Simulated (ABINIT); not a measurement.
**GaN (F-43m): G0W0 in ABINIT against the exchange cutoff**

Aim: move the exchange cutoff of a G0W0 run on GaN (F-43m) over a wide range.

Main program and level: ABINIT 10.8.3; PBE and many-body steps on it, plane waves.

**1. The structure**

It takes space group F-43m (No. 216, cubic). Conventional cell: a = 4.507 Å, b = 4.507 Å, c = 4.507 Å, α = 90.00°, β = 90.00°, γ = 90.00°. Nearest to Ga lie 4 N at 1.95 Å. N has 4 Ga at 1.95 Å nearest. Farther neighbours and most contacts between anions are not listed.

The cell and positions are those that the Materials Project relaxed with its own functionals (PBE, PBE+U or r2SCAN), kept fixed. This is not the form that GaN usually takes at ambient conditions.

**2. Screening, 6×6×6 mesh, 114 bands, screening to 261.2 eV**

This step: ABINIT 10.8.3; RPA screening on PBE, plane waves, norm-conserving pseudopotentials.

The RPA dielectric matrix is built and inverted for each q.

run.abi reads:

```
acell 3*1.0 Angstrom
rprim 
  0.000000000000 2.253500607500 2.253500607500
  2.253500607500 0.000000000000 2.253500607500
  2.253500607500 2.253500607500 0.000000000000
ntypat 2
znucl 31 7
natom 2
typat 1 2
xred 
  0.000000000000 0.000000000000 0.000000000000
  0.750000000000 0.750000000000 0.750000000000
pp_dirpath "pseudos"
pseudos "Ga.upf, N.upf"
ecut 36
ngkpt 6 6 6
nshiftk 1
shiftk 0 0 0
kptopt 1
chksymbreak 0
istwfk *1
occopt 1
irdwfk 1
optdriver 3
nband 114
ecuteps 9.6
inclvkb 2
awtr 1
symchi 1
indata_prefix "in"
outdata_prefix "out"
tmpdata_prefix "tmp"
```

Launch:

```bash
$ OMP_NUM_THREADS=1 mpirun -n 8 abinit run.abi > log
```

Output:

```text
.Version 10.8.3 of ABINIT. v10.8.2 released Aug 2026.

 Symmetries : space group F-4 3 m (#216); Bravais cF (face-center cubic)
[... echo of the input left out ...]
== DATASET  1 ==================================================================
-   mpi_nproc: 8, omp_nthreads: 1 (-1 if OMP is not activated)

--- !DatasetInfo
iteration_state: {dtset: 1, }
dimensions: {natom: 2, nkpt: 16, mband: 114, nsppol: 1, nspinor: 1, nspden: 1, mpw: 1639, }
cutoff_energies: {ecut:  36.0, pawecutdg:  -1.0, }
electrons: {nelect:   1.80000000E+01, charge:   0.00000000E+00, occopt:   1.00000000E+00, tsmear:   1.00000000E-02, }

 SCREENING: Calculation of the susceptibility and dielectric matrices

 Based on a program developped by R.W. Godby, V. Olevano, G. Onida, and L. Reining.
 Incorporated in ABINIT by V. Olevano, G.-M. Rignanese, and M. Torrent.
.Using double precision arithmetic ; gwpc =  8

[... cell and pseudopotentials left out ...]
--------------------------------------------------------------------------------

 ==== K-mesh for the wavefunctions ====
 Number of points in the irreducible wedge :    16
[... list of points left out ...]
 Together with 24 symmetry operations and time-reversal symmetry
 yields   216 points in the full Brillouin Zone.

 ==== Q-mesh for the screening function ====
 Number of points in the irreducible wedge :    16
[... list of points left out ...]
 Together with 24 symmetry operations and time-reversal symmetry
 yields   216 points in the full Brillouin Zone.

 setmesh: FFT mesh size selected  =    25x   25x   25
          total number of points  =        15625

 vcoul_init : cutoff-mode = AUXILIARY_FUNCTION
 q-points for optical limit:   1
     1)      0.000010    0.000020    0.000030

- screening: taking advantage of time-reversal symmetry
- Maximum band index for partially occupied states nbvw = 9
- Remaining bands to be divided among processors   nbcw = 105
- Number of bands treated by each node ~13

 Number of electrons calculated from density =   18.0000; Expected =   18.0000
 average of density, n =  0.116539
 r_s =    1.2700
 omega_plasma =   32.9300 [eV]

 calculating chi0 at frequencies [eV] :
  1    0.000000E+00    0.000000E+00
  2    0.000000E+00    3.293002E+01

--------------------------------------------------------------------------------
  q-point number  1        q = ( 0.000000, 0.000000, 0.000000) [r.l.u.]
--------------------------------------------------------------------------------
[... chi0 elements left out ...]
 For q-point:  0.000010 0.000020 0.000030
  dielectric constant =   6.3868
  dielectric constant without local fields =   6.8827

  Average fulfillment of the sum rule on Im[epsilon] for q-point    1 :     84.96  [%]
[... wings left out ...]
  q-point number  2        q = ( 0.166667, 0.000000, 0.000000) [r.l.u.]
--------------------------------------------------------------------------------
[... chi0 elements left out ...]
  Average fulfillment of the sum rule on Im[epsilon] for q-point    2 :    114.31  [%]

 [... 14 further q-points ...]
```

Elapsed: 49 s, on 8 MPI ranks of Arm Neoverse V2, shared host; peak memory 1.4 GiB.

Numbers from this step:

```
ε∞ with local fields, on this mesh, along the program's q direction : 6.387
the same without local fields                                       : 6.883
plasma frequency                                                    : 32.93 eV
plane waves in the screening matrix                                 : 229
```

Local fields lower ε∞ by 7 %.

**3. 3.6 Ha**

This step: G0W0 on PBE, plane waves, norm-conserving pseudopotentials.

run.abi, as its differences from that of step 2:

```diff
@@ -23,8 +23,15 @@
 irdwfk 1
-optdriver 3
+optdriver 4
 nband 114
+gwcalctyp 0
+ecutsigx 3.6
+symsigma 1
+nkptgw 1
+kptgw 
+  0.0000000000 0.0000000000 0.0000000000
+bdgw 
+  7 13
 ecuteps 9.6
-inclvkb 2
-awtr 1
-symchi 1
+irdscr 1
+ppmodel 1
 indata_prefix "in"
```

Output:

```text
.Version 10.8.3 of ABINIT. v10.8.2 released Aug 2026.

 Symmetries : space group F-4 3 m (#216); Bravais cF (face-center cubic)
[... echo of the input left out ...]
== DATASET  1 ==================================================================
-   mpi_nproc: 8, omp_nthreads: 1 (-1 if OMP is not activated)

--- !DatasetInfo
iteration_state: {dtset: 1, }
dimensions: {natom: 2, nkpt: 16, mband: 114, nsppol: 1, nspinor: 1, nspden: 1, mpw: 1639, }
cutoff_energies: {ecut:  36.0, pawecutdg:  -1.0, }
electrons: {nelect:   1.80000000E+01, charge:   0.00000000E+00, occopt:   1.00000000E+00, tsmear:   1.00000000E-02, }

 SIGMA: Calculation of the GW corrections

 Based on a program developped by R.W. Godby, V. Olevano, G. Onida, and L. Reining.
 Incorporated in ABINIT by V. Olevano, G.-M. Rignanese, and M. Torrent.
.Using double precision arithmetic ; gwpc =  8

[... cell and pseudopotentials left out ...]
--------------------------------------------------------------------------------

 ==== K-mesh for the wavefunctions ====
 Number of points in the irreducible wedge :    16
[... list of points left out ...]
 Together with 24 symmetry operations and time-reversal symmetry
 yields   216 points in the full Brillouin Zone.

 ==== Q-mesh for screening function ====
 Number of points in the irreducible wedge :    16
[... list of points left out ...]
 Together with 24 symmetry operations and time-reversal symmetry
 yields   216 points in the full Brillouin Zone.

 vcoul_init : cutoff-mode = AUXILIARY_FUNCTION
 q-points for optical limit:   1
     1)      0.000010    0.000020    0.000030
 setmesh: FFT mesh size selected  =    24x   24x   24
          total number of points  =        13824

 Number of electrons calculated from density =   18.0000; Expected =   18.0000
 average of density, n =  0.116539
 r_s =    1.2700
 omega_plasma =   32.9300 [eV]

 === KS Band Gaps ===
  >>>> For spin  1
   Minimum direct gap =   1.7587 [eV], located at k-point      :   0.0000  0.0000  0.0000
   Fundamental gap    =   1.7587 [eV], Top of valence bands at :   0.0000  0.0000  0.0000
                                       Bottom of conduction at :   0.0000  0.0000  0.0000
 SIGMA fundamental parameters:
 PLASMON POLE MODEL  1
 number of plane-waves for SigmaX                   59
 number of plane-waves for SigmaC and W             59
 number of plane-waves for wavefunctions          1639
 number of bands                                   114
 number of independent spin polarizations            1
 number of spinorial components                      1
 number of k-points in IBZ                          16
 number of q-points in IBZ                          16
 number of symmetry operations                      24
 number of k-points in BZ                          216
 number of q-points in BZ                          216
 number of frequencies for dSigma/dE                 9
 frequency step for dSigma/dE [eV]                0.25
 number of omega for Sigma on real axis              0
 max omega for Sigma on real axis  [eV]           0.00
 zcut for avoiding poles [eV]                     0.10

 EPSILON^-1 parameters (SCR file):
 dimension of the eps^-1 matrix on file            229
 dimension of the eps^-1 matrix used                59
 number of plane-waves for wavefunctions          1639
 number of bands                                   114
 number of q-points in IBZ                          16
 number of frequencies                               2
 number of real frequencies                          1
 number of imag frequencies                          1

 matrix elements of self-energy operator (all in [eV])

 Perturbative Calculation

--- !SelfEnergy_ee
iteration_state: {dtset: 1, }
kpoint     : [   0.000,    0.000,    0.000, ]
spin       : 1
KS_gap     :    1.759
QP_gap     :    1.548
Delta_QP_KS:   -0.211
data: !SigmaeeData |
     Band     E0 <VxcDFT>   SigX SigC(E0)      Z dSigC/dE  Sig(E)    E-E0       E
        7   5.322 -18.356 -19.742   2.852   0.801  -0.248 -17.181   1.175   6.497
        8   5.322 -18.356 -19.742   2.852   0.801  -0.248 -17.181   1.175   6.497
        9   5.322 -18.356 -19.742   2.852   0.801  -0.248 -17.181   1.175   6.497
       10   7.081 -13.893  -9.067  -3.657   0.825  -0.212 -12.928   0.965   8.045
       11  15.678 -12.135  -6.591  -4.885   0.833  -0.200 -11.586   0.548  16.227
       12  15.678 -12.135  -6.591  -4.885   0.833  -0.200 -11.586   0.548  16.227
       13  15.678 -12.135  -6.591  -4.885   0.833  -0.200 -11.586   0.548  16.227

== END DATASET(S) ==============================================================
================================================================================

 -outvars: echo values of variables after computation  --------
           etotal      0.0000000000E+00
            nband         114
             nkpt          16
          spgroup         216
 [... the other variables as echoed above ...]

 Calculation completed.
```

It took 2.5 s on 8 MPI ranks; peak memory 0.14 GiB.

This step gave:

```
G0W0 gap on the points computed              : 1.548 eV
starting gap on the mesh                     : 1.759 eV
k of the valence top                         : 0, 0, 0
k of the conduction bottom                   : 0, 0, 0
Z at the valence top                         : 0.801
Z at the conduction bottom                   : 0.825
least direct G0W0 gap on the computed points : 1.548 eV
```

**4. 7.2 Ha**

run.abi, as its differences from that of step 3:

```diff
@@ -26,3 +26,3 @@
 gwcalctyp 0
-ecutsigx 3.6
+ecutsigx 7.2
 symsigma 1
```

Output:

```text
.Version 10.8.3 of ABINIT. v10.8.2 released Aug 2026.

 Symmetries : space group F-4 3 m (#216); Bravais cF (face-center cubic)
[... echo of the input left out ...]
== DATASET  1 ==================================================================
-   mpi_nproc: 8, omp_nthreads: 1 (-1 if OMP is not activated)

--- !DatasetInfo
iteration_state: {dtset: 1, }
dimensions: {natom: 2, nkpt: 16, mband: 114, nsppol: 1, nspinor: 1, nspden: 1, mpw: 1639, }
cutoff_energies: {ecut:  36.0, pawecutdg:  -1.0, }
electrons: {nelect:   1.80000000E+01, charge:   0.00000000E+00, occopt:   1.00000000E+00, tsmear:   1.00000000E-02, }

 SIGMA: Calculation of the GW corrections

 Based on a program developped by R.W. Godby, V. Olevano, G. Onida, and L. Reining.
 Incorporated in ABINIT by V. Olevano, G.-M. Rignanese, and M. Torrent.
.Using double precision arithmetic ; gwpc =  8

[... cell and pseudopotentials left out ...]
--------------------------------------------------------------------------------

 ==== K-mesh for the wavefunctions ====
 Number of points in the irreducible wedge :    16
[... list of points left out ...]
 Together with 24 symmetry operations and time-reversal symmetry
 yields   216 points in the full Brillouin Zone.

 ==== Q-mesh for screening function ====
 Number of points in the irreducible wedge :    16
[... list of points left out ...]
 Together with 24 symmetry operations and time-reversal symmetry
 yields   216 points in the full Brillouin Zone.

 vcoul_init : cutoff-mode = AUXILIARY_FUNCTION
 q-points for optical limit:   1
     1)      0.000010    0.000020    0.000030
 setmesh: FFT mesh size selected  =    24x   24x   24
          total number of points  =        13824

 Number of electrons calculated from density =   18.0000; Expected =   18.0000
[...]
number of q-points in BZ                          216
 number of frequencies for dSigma/dE                 9
 frequency step for dSigma/dE [eV]                0.25
 number of omega for Sigma on real axis              0
 max omega for Sigma on real axis  [eV]           0.00
 zcut for avoiding poles [eV]                     0.10

 EPSILON^-1 parameters (SCR file):
 dimension of the eps^-1 matrix on file            229
 dimension of the eps^-1 matrix used               137
 number of plane-waves for wavefunctions          1639
 number of bands                                   114
 number of q-points in IBZ                          16
 number of frequencies                               2
 number of real frequencies                          1
 number of imag frequencies                          1

 matrix elements of self-energy operator (all in [eV])

 Perturbative Calculation

--- !SelfEnergy_ee
iteration_state: {dtset: 1, }
kpoint     : [   0.000,    0.000,    0.000, ]
spin       : 1
KS_gap     :    1.759
QP_gap     :    1.717
Delta_QP_KS:   -0.042
data: !SigmaeeData |
     Band     E0 <VxcDFT>   SigX SigC(E0)      Z dSigC/dE  Sig(E)    E-E0       E
        7   5.322 -18.356 -20.564   2.697   0.797  -0.255 -17.966   0.390   5.712
        8   5.322 -18.356 -20.564   2.697   0.797  -0.255 -17.966   0.390   5.712
        9   5.322 -18.356 -20.564   2.697   0.797  -0.255 -17.966   0.390   5.712
       10   7.081 -13.893  -9.764  -3.705   0.821  -0.218 -13.545   0.348   7.429
       11  15.678 -12.135  -6.950  -4.890   0.833  -0.201 -11.890   0.245  15.923
       12  15.678 -12.135  -6.950  -4.890   0.833  -0.201 -11.890   0.245  15.923
       13  15.678 -12.135  -6.950  -4.890   0.833  -0.201 -11.890   0.245  15.923

== END DATASET(S) ==============================================================
================================================================================

 -outvars: echo values of variables after computation  --------
           etotal      0.0000000000E+00
            nband         114
             nkpt          16
          spgroup         216
 [... the other variables as echoed above ...]

 Calculation completed.
```

Run time: 3.5 s. Hardware: 8 MPI ranks; peak memory 1.1 GiB; 27 s of CPU time.

Numbers from this step:

* G0W0 gap on the points computed: 1.717 eV
* starting gap on the mesh: 1.759 eV
* k of the valence top: 0, 0, 0
* k of the conduction bottom: 0, 0, 0
* Z at the valence top: 0.797
* Z at the conduction bottom: 0.821
* least direct G0W0 gap on the computed points: 1.717 eV

[end of part 1 of 2]

[Paths, hosts, dates, memory and timing lines, banners, echoed tables and standing remarks are left out of the program output.]

[Logs are printed without paths, hosts, clocks, repeated set-up lines and the standing remarks that a program may print on its own settings, such as how far it seeks lower states.]

[Runs of the session that timed out or met a known fault of the program may be left out.]

[Hosts, paths, dates, database ids (printed as entryN), source tags and the programs' standing remarks are cut or masked in the printed files.]

[G0W0 gaps are taken among the corrected bands and points alone; a level outside them can change the order at an edge.]

[Where the unnamed code stands beside ABINIT at settings called matched, ABINIT's density can come from a denser mesh and the files from another edition; pairs whose starting gaps differed by over 0.03 eV were left out, so agreement reads better than it is.]
